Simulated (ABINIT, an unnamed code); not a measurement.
**NaHO (P2_1/m): bands and cutoff in G0W0 with ABINIT**

Aim: raise bands and screening cutoff together for NaHO (P2_1/m) and follow gap and time.

Calculated with ABINIT 10.8.3; LDA and many-body steps on it, plane waves.

## 1. Set-up

It takes space group P2_1/m (No. 11, monoclinic). Conventional cell: a = 3.378 Å, b = 3.372 Å, c = 5.607 Å, α = 90.00°, β = 106.10°, γ = 90.00°. Na has 5 O at 2.27 to 2.42 Å nearest. H has 1 O at 0.97 Å nearest. O has 1 H at 0.97 Å and 5 Na at 2.27 to 2.42 Å nearest. Farther neighbours and most contacts between anions are not listed.

The cell and positions are those that the Materials Project relaxed with its own functionals (PBE, PBE+U or r2SCAN), kept fixed.

## 2. Empty states on the mesh, 4×4×2 mesh, 207 bands

This step: ABINIT 10.8.3; DFT, LDA, plane waves, norm-conserving pseudopotentials.

The sums over transitions need many empty states on a uniform mesh; this step solves for them.

run.abi

```
acell 3*1.0 Angstrom
rprim 
  3.377892849400 0.000000000000 0.000000000000
  0.000000000000 3.372063600000 0.000000000000
  -1.555168605400 0.000000000000 5.386956247000
ntypat 3
znucl 11 1 8
natom 6
typat 1 1 2 2 3 3
xred 
  0.667027160000 0.250000000000 0.818371550000
  0.332972840000 0.750000000000 0.181628450000
  0.959471820000 0.250000000000 0.419055050000
  0.040528180000 0.750000000000 0.580944950000
  0.146226840000 0.750000000000 0.759474810000
  0.853773160000 0.250000000000 0.240525190000
pp_dirpath "pseudos"
pseudos "Na.upf, H.upf, O.upf"
ecut 38
ngkpt 4 4 2
nshiftk 1
shiftk 0 0 0
kptopt 1
chksymbreak 0
irdden 1
istwfk *1
nband 207
prtvol 0
optdriver 6
gwr_task "HDIAGO"
paral_kgb 0
occopt 1
indata_prefix "in"
outdata_prefix "out"
tmpdata_prefix "tmp"
```

Started as:

```console
OMP_NUM_THREADS=1 mpirun -n 4 abinit run.abi > log
```

The program printed:

```text
.Version 10.8.3 of ABINIT. v10.8.2 released Aug 2026.

 Symmetries : space group P2_1/m (# 11); Bravais mP (primitive monocl.)
[... echo of the input left out ...]
== DATASET  1 ==================================================================
-   mpi_nproc: 4, omp_nthreads: 1 (-1 if OMP is not activated)

--- !DatasetInfo
iteration_state: {dtset: 1, }
dimensions: {natom: 6, nkpt: 18, mband: 207, nsppol: 1, nspinor: 1, nspden: 1, mpw: 4656, }
cutoff_energies: {ecut:  38.0, pawecutdg:  -1.0, }
[...]
Direct band gap semiconductor
 Fundamental gap:     2.933 (eV)
   VBM:    -0.356 (eV) at k: [ 0.0000E+00,  0.0000E+00,  0.0000E+00]
   CBM:     2.577 (eV) at k: [ 0.0000E+00,  0.0000E+00,  0.0000E+00]
 Direct gap:         2.933 (eV) at k: [ 0.0000E+00,  0.0000E+00,  0.0000E+00]

== END DATASET(S) ==============================================================
================================================================================

 -outvars: echo values of variables after computation  --------
           etotal      0.0000000000E+00
            nband         207
             nkpt          18
          spgroup          11
 [... the other variables as echoed above ...]

 Calculation completed.
```

Wall time 5.6 min (4 MPI ranks of Arm Neoverse V1, shared host); peak memory 4.8 GiB.

Numbers from this step:

```
gap                                                           : 2.933 eV
k of the valence top                                          : 0, 0, 0
k of the conduction bottom                                    : 0, 0, 0
least direct gap                                              : 2.933 eV
k points computed                                             : 18
lowest point of the top converged band, above the valence top : 113.3583 eV
```

On this mesh the gap is 2.933 eV.

The density comes from a self-consistent run that is not shown.

## 3. Screening, 4×4×2 mesh, 38 bands, screening to 76.2 eV

The RPA dielectric matrix is built and inverted for each q.

This step: RPA screening on LDA, plane waves, norm-conserving pseudopotentials.

run.abi: that of step 2 with these lines changed.

```diff
@@ -24,10 +24,11 @@
 chksymbreak 0
-irdden 1
 istwfk *1
-nband 207
-prtvol 0
-optdriver 6
-gwr_task "HDIAGO"
-paral_kgb 0
 occopt 1
+irdwfk 1
+optdriver 3
+nband 38
+ecuteps 2.8
+inclvkb 2
+awtr 1
+symchi 1
 indata_prefix "in"
```

The program printed:

```text
.Version 10.8.3 of ABINIT. v10.8.2 released Aug 2026.

 Symmetries : space group P2_1/m (# 11); Bravais mP (primitive monocl.)
[... echo of the input left out ...]
== DATASET  1 ==================================================================
-   mpi_nproc: 4, omp_nthreads: 1 (-1 if OMP is not activated)

--- !DatasetInfo
iteration_state: {dtset: 1, }
dimensions: {natom: 6, nkpt: 18, mband: 38, nsppol: 1, nspinor: 1, nspden: 1, mpw: 4656, }
cutoff_energies: {ecut:  38.0, pawecutdg:  -1.0, }
electrons: {nelect:   3.20000000E+01, charge:   0.00000000E+00, occopt:   1.00000000E+00, tsmear:   1.00000000E-02, }

 SCREENING: Calculation of the susceptibility and dielectric matrices

 Based on a program developped by R.W. Godby, V. Olevano, G. Onida, and L. Reining.
 Incorporated in ABINIT by V. Olevano, G.-M. Rignanese, and M. Torrent.
.Using double precision arithmetic ; gwpc =  8

[... cell and pseudopotentials left out ...]
--------------------------------------------------------------------------------

 ==== K-mesh for the wavefunctions ====
 Number of points in the irreducible wedge :    18
[... list of points left out ...]
 Together with  4 symmetry operations and time-reversal symmetry
 yields    32 points in the full Brillouin Zone.

 ==== Q-mesh for the screening function ====
 Number of points in the irreducible wedge :    18
[... list of points left out ...]
 Together with  4 symmetry operations and time-reversal symmetry
 yields    32 points in the full Brillouin Zone.

 setmesh: FFT mesh size selected  =    24x   24x   36
          total number of points  =        20736

 vcoul_init : cutoff-mode = AUXILIARY_FUNCTION
 q-points for optical limit:   1
     1)      0.000010    0.000020    0.000030

- screening: taking advantage of time-reversal symmetry
- Maximum band index for partially occupied states nbvw = 16
- Remaining bands to be divided among processors   nbcw = 22
- Number of bands treated by each node ~5

 Number of electrons calculated from density =   32.0000; Expected =   32.0000
 average of density, n =  0.077280
 r_s =    1.4564
 omega_plasma =   26.8157 [eV]

 calculating chi0 at frequencies [eV] :
  1    0.000000E+00    0.000000E+00
  2    0.000000E+00    2.681574E+01

--------------------------------------------------------------------------------
  q-point number  1        q = ( 0.000000, 0.000000, 0.000000) [r.l.u.]
--------------------------------------------------------------------------------
[... chi0 elements left out ...]
 For q-point:  0.000010 0.000020 0.000030
  dielectric constant =   2.3640
  dielectric constant without local fields =   2.5633

  Average fulfillment of the sum rule on Im[epsilon] for q-point    1 :     22.33  [%]
[... wings left out ...]
  q-point number  2        q = ( 0.250000, 0.000000, 0.000000) [r.l.u.]
--------------------------------------------------------------------------------
[... chi0 elements left out ...]
  Average fulfillment of the sum rule on Im[epsilon] for q-point    2 :     30.03  [%]

 [... 16 further q-points ...]
```

The job ended after 21 s (4 MPI ranks; peak memory 1 GiB).

This step gave:

```yaml
eps_infinity_with_local_fields_on_this_mesh_along_the_program_s_q_direction: 2.364
the_same_without_local_fields: 2.563
plasma_frequency: 26.82 eV
plane_waves_in_the_screening_matrix: 99
```

Local fields lower ε∞ by 8 %. On a Γ-centred mesh this coarse the value itself is usually too large, while a short band sum pulls it down.

## 4. 38 bands, 76.2 eV

The self-energy is evaluated for the states that the input lists, and the levels follow from it, in one-shot runs by the linearised quasiparticle equation.

This step: G0W0 on LDA, plane waves, norm-conserving pseudopotentials.

run.abi: that of step 3 with these lines changed.

```diff
@@ -27,8 +27,15 @@
 irdwfk 1
-optdriver 3
+optdriver 4
 nband 38
+gwcalctyp 0
+ecutsigx 38
+symsigma 1
+nkptgw 1
+kptgw 
+  0.0000000000 0.0000000000 0.0000000000
+bdgw 
+  15 18
 ecuteps 2.8
-inclvkb 2
-awtr 1
-symchi 1
+irdscr 1
+ppmodel 1
 indata_prefix "in"
```

The program printed:

```text
.Version 10.8.3 of ABINIT. v10.8.2 released Aug 2026.

 Symmetries : space group P2_1/m (# 11); Bravais mP (primitive monocl.)
[... echo of the input left out ...]
== DATASET  1 ==================================================================
-   mpi_nproc: 4, omp_nthreads: 1 (-1 if OMP is not activated)

--- !DatasetInfo
iteration_state: {dtset: 1, }
dimensions: {natom: 6, nkpt: 18, mband: 38, nsppol: 1, nspinor: 1, nspden: 1, mpw: 4656, }
cutoff_energies: {ecut:  38.0, pawecutdg:  -1.0, }
electrons: {nelect:   3.20000000E+01, charge:   0.00000000E+00, occopt:   1.00000000E+00, tsmear:   1.00000000E-02, }

 SIGMA: Calculation of the GW corrections

 Based on a program developped by R.W. Godby, V. Olevano, G. Onida, and L. Reining.
 Incorporated in ABINIT by V. Olevano, G.-M. Rignanese, and M. Torrent.
.Using double precision arithmetic ; gwpc =  8

[... cell and pseudopotentials left out ...]
--------------------------------------------------------------------------------

 ==== K-mesh for the wavefunctions ====
 Number of points in the irreducible wedge :    18
[... list of points left out ...]
 Together with  4 symmetry operations and time-reversal symmetry
 yields    32 points in the full Brillouin Zone.

 ==== Q-mesh for screening function ====
 Number of points in the irreducible wedge :    18
[... list of points left out ...]
 Together with  4 symmetry operations and time-reversal symmetry
 yields    32 points in the full Brillouin Zone.

 vcoul_init : cutoff-mode = AUXILIARY_FUNCTION
 q-points for optical limit:   1
     1)      0.000010    0.000020    0.000030
 setmesh: FFT mesh size selected  =    36x   36x   60
          total number of points  =        77760

 Number of electrons calculated from density =   32.0000; Expected =   32.0000
 average of density, n =  0.077280
 r_s =    1.4564
 omega_plasma =   26.8157 [eV]

 === KS Band Gaps ===
  >>>> For spin  1
   Minimum direct gap =   2.9329 [eV], located at k-point      :   0.0000  0.0000  0.0000
   Fundamental gap    =   2.9329 [eV], Top of valence bands at :   0.0000  0.0000  0.0000
                                       Bottom of conduction at :   0.0000  0.0000  0.0000
 SIGMA fundamental parameters:
 PLASMON POLE MODEL  1
 number of plane-waves for SigmaX                 4635
 number of plane-waves for SigmaC and W             99
 number of plane-waves for wavefunctions          4635
 number of bands                                    38
 number of independent spin polarizations            1
 number of spinorial components                      1
 number of k-points in IBZ                          18
 number of q-points in IBZ                          18
 number of symmetry operations                       4
 number of k-points in BZ                           32
 number of q-points in BZ                           32
 number of frequencies for dSigma/dE                 9
 frequency step for dSigma/dE [eV]                0.25
 number of omega for Sigma on real axis              0
 max omega for Sigma on real axis  [eV]           0.00
 zcut for avoiding poles [eV]                     0.10

 EPSILON^-1 parameters (SCR file):
 dimension of the eps^-1 matrix on file             99
 dimension of the eps^-1 matrix used                99
 number of plane-waves for wavefunctions          4635
 number of bands                                    38
 number of q-points in IBZ                          18
 number of frequencies                               2
 number of real frequencies                          1
 number of imag frequencies                          1

 matrix elements of self-energy operator (all in [eV])

 Perturbative Calculation

--- !SelfEnergy_ee
iteration_state: {dtset: 1, }
kpoint     : [   0.000,    0.000,    0.000, ]
spin       : 1
KS_gap     :    2.933
QP_gap     :    5.917
Delta_QP_KS:    2.984
data: !SigmaeeData |
     Band     E0 <VxcDFT>   SigX SigC(E0)      Z dSigC/dE  Sig(E)    E-E0       E
       15  -0.566 -18.933 -24.972   4.466   0.792  -0.262 -20.180  -1.247  -1.813
       16  -0.356 -19.230 -25.098   4.453   0.792  -0.263 -20.351  -1.120  -1.476
       17   2.577 -10.275  -5.723  -2.402   0.867  -0.153  -8.411   1.864   4.441
       18   8.167  -9.751  -4.415  -2.639   0.871  -0.148  -7.402   2.349  10.516

== END DATASET(S) ==============================================================
================================================================================

 -outvars: echo values of variables after computation  --------
           etotal      0.0000000000E+00
            nband          38
             nkpt          18
          spgroup          11
 [... the other variables as echoed above ...]

 Calculation completed.
```

The job ended after 3.4 s (4 MPI ranks; peak memory 0.72 GiB).

This step gave:

```yaml
g0w0_gap_on_the_points_computed: 5.917 eV
starting_gap_on_the_mesh: 2.933 eV
k_of_the_valence_top: 0, 0, 0
k_of_the_conduction_bottom: 0, 0, 0
z_at_the_valence_top: 0.792
z_at_the_conduction_bottom: 0.867
least_direct_g0w0_gap_on_the_computed_points: 5.917 eV
```

The gap on the mesh goes from 2.93 eV to 5.92 eV, a correction of +2.98 eV.

## 5. Screening, 4×4×2 mesh, 90 bands, screening to 141.5 eV

This step: RPA screening on LDA, plane waves, norm-conserving pseudopotentials.

run.abi: that of step 4 with these lines changed.

```diff
@@ -27,15 +27,8 @@
 irdwfk 1
-optdriver 4
-nband 38
-gwcalctyp 0
-ecutsigx 38
-symsigma 1
-nkptgw 1
-kptgw 
-  0.0000000000 0.0000000000 0.0000000000
-bdgw 
-  15 18
-ecuteps 2.8
-irdscr 1
-ppmodel 1
+optdriver 3
+nband 90
+ecuteps 5.2
+inclvkb 2
+awtr 1
+symchi 1
 indata_prefix "in"
```

The program printed:

```text
.Version 10.8.3 of ABINIT. v10.8.2 released Aug 2026.

 Symmetries : space group P2_1/m (# 11); Bravais mP (primitive monocl.)
[... echo of the input left out ...]
== DATASET  1 ==================================================================
-   mpi_nproc: 4, omp_nthreads: 1 (-1 if OMP is not activated)

--- !DatasetInfo
iteration_state: {dtset: 1, }
dimensions: {natom: 6, nkpt: 18, mband: 90, nsppol: 1, nspinor: 1, nspden: 1, mpw: 4656, }
cutoff_energies: {ecut:  38.0, pawecutdg:  -1.0, }
electrons: {nelect:   3.20000000E+01, charge:   0.00000000E+00, occopt:   1.00000000E+00, tsmear:   1.00000000E-02, }

 SCREENING: Calculation of the susceptibility and dielectric matrices

 Based on a program developped by R.W. Godby, V. Olevano, G. Onida, and L. Reining.
 Incorporated in ABINIT by V. Olevano, G.-M. Rignanese, and M. Torrent.
.Using double precision arithmetic ; gwpc =  8

[... cell and pseudopotentials left out ...]
--------------------------------------------------------------------------------

 ==== K-mesh for the wavefunctions ====
 Number of points in the irreducible wedge :    18
[... list of points left out ...]
 Together with  4 symmetry operations and time-reversal symmetry
 yields    32 points in the full Brillouin Zone.

 ==== Q-mesh for the screening function ====
 Number of points in the irreducible wedge :    18
[... list of points left out ...]
 Together with  4 symmetry operations and time-reversal symmetry
 yields    32 points in the full Brillouin Zone.

 setmesh: FFT mesh size selected  =    27x   30x   45
          total number of points  =        36450

 vcoul_init : cutoff-mode = AUXILIARY_FUNCTION
 q-points for optical limit:   1
     1)      0.000010    0.000020    0.000030

- screening: taking advantage of time-reversal symmetry
- Maximum band index for partially occupied states nbvw = 16
- Remaining bands to be divided among processors   nbcw = 74
- Number of bands treated by each node ~18

 Number of electrons calculated from density =   32.0000; Expected =   32.0000
 average of density, n =  0.077280
 r_s =    1.4564
 omega_plasma =   26.8157 [eV]

 calculating chi0 at frequencies [eV] :
  1    0.000000E+00    0.000000E+00
  2    0.000000E+00    2.681574E+01

--------------------------------------------------------------------------------
  q-point number  1        q = ( 0.000000, 0.000000, 0.000000) [r.l.u.]
--------------------------------------------------------------------------------
[... chi0 elements left out ...]
 For q-point:  0.000010 0.000020 0.000030
  dielectric constant =   2.3920
  dielectric constant without local fields =   2.6353

  Average fulfillment of the sum rule on Im[epsilon] for q-point    1 :     47.26  [%]
[... wings left out ...]
  q-point number  2        q = ( 0.250000, 0.000000, 0.000000) [r.l.u.]
--------------------------------------------------------------------------------
[... chi0 elements left out ...]
  Average fulfillment of the sum rule on Im[epsilon] for q-point    2 :     55.56  [%]

 [... 16 further q-points ...]
```

Run time: 1.8 min. Hardware: 4 MPI ranks; peak memory 1.9 GiB.

This step gave:

| Property | Result |
| --- | --- |
| ε∞ with local fields, on this mesh, along the program's q direction | 2.392 |
| the same without local fields | 2.635 |
| plasma frequency | 26.82 eV |
| plane waves in the screening matrix | 239 |

(Continued in part 2 of 2.)

[Paths, hosts, dates, memory and timing lines, banners, echoed tables and standing remarks are left out of the program output.]

[Logs are printed without paths, hosts, clocks, repeated set-up lines and the standing remarks that a program may print on its own settings, such as how far it seeks lower states.]

[Runs of the session that timed out or met a known fault of the program may be left out.]

[Hosts, paths, dates, database ids (printed as entryN), source tags and the programs' standing remarks are cut or masked in the printed files.]

[G0W0 gaps are taken among the corrected bands and points alone; a level outside them can change the order at an edge.]

[Where the unnamed code stands beside ABINIT at settings called matched, ABINIT's density can come from a denser mesh and the files from another edition; pairs whose starting gaps differed by over 0.03 eV were left out, so agreement reads better than it is.]
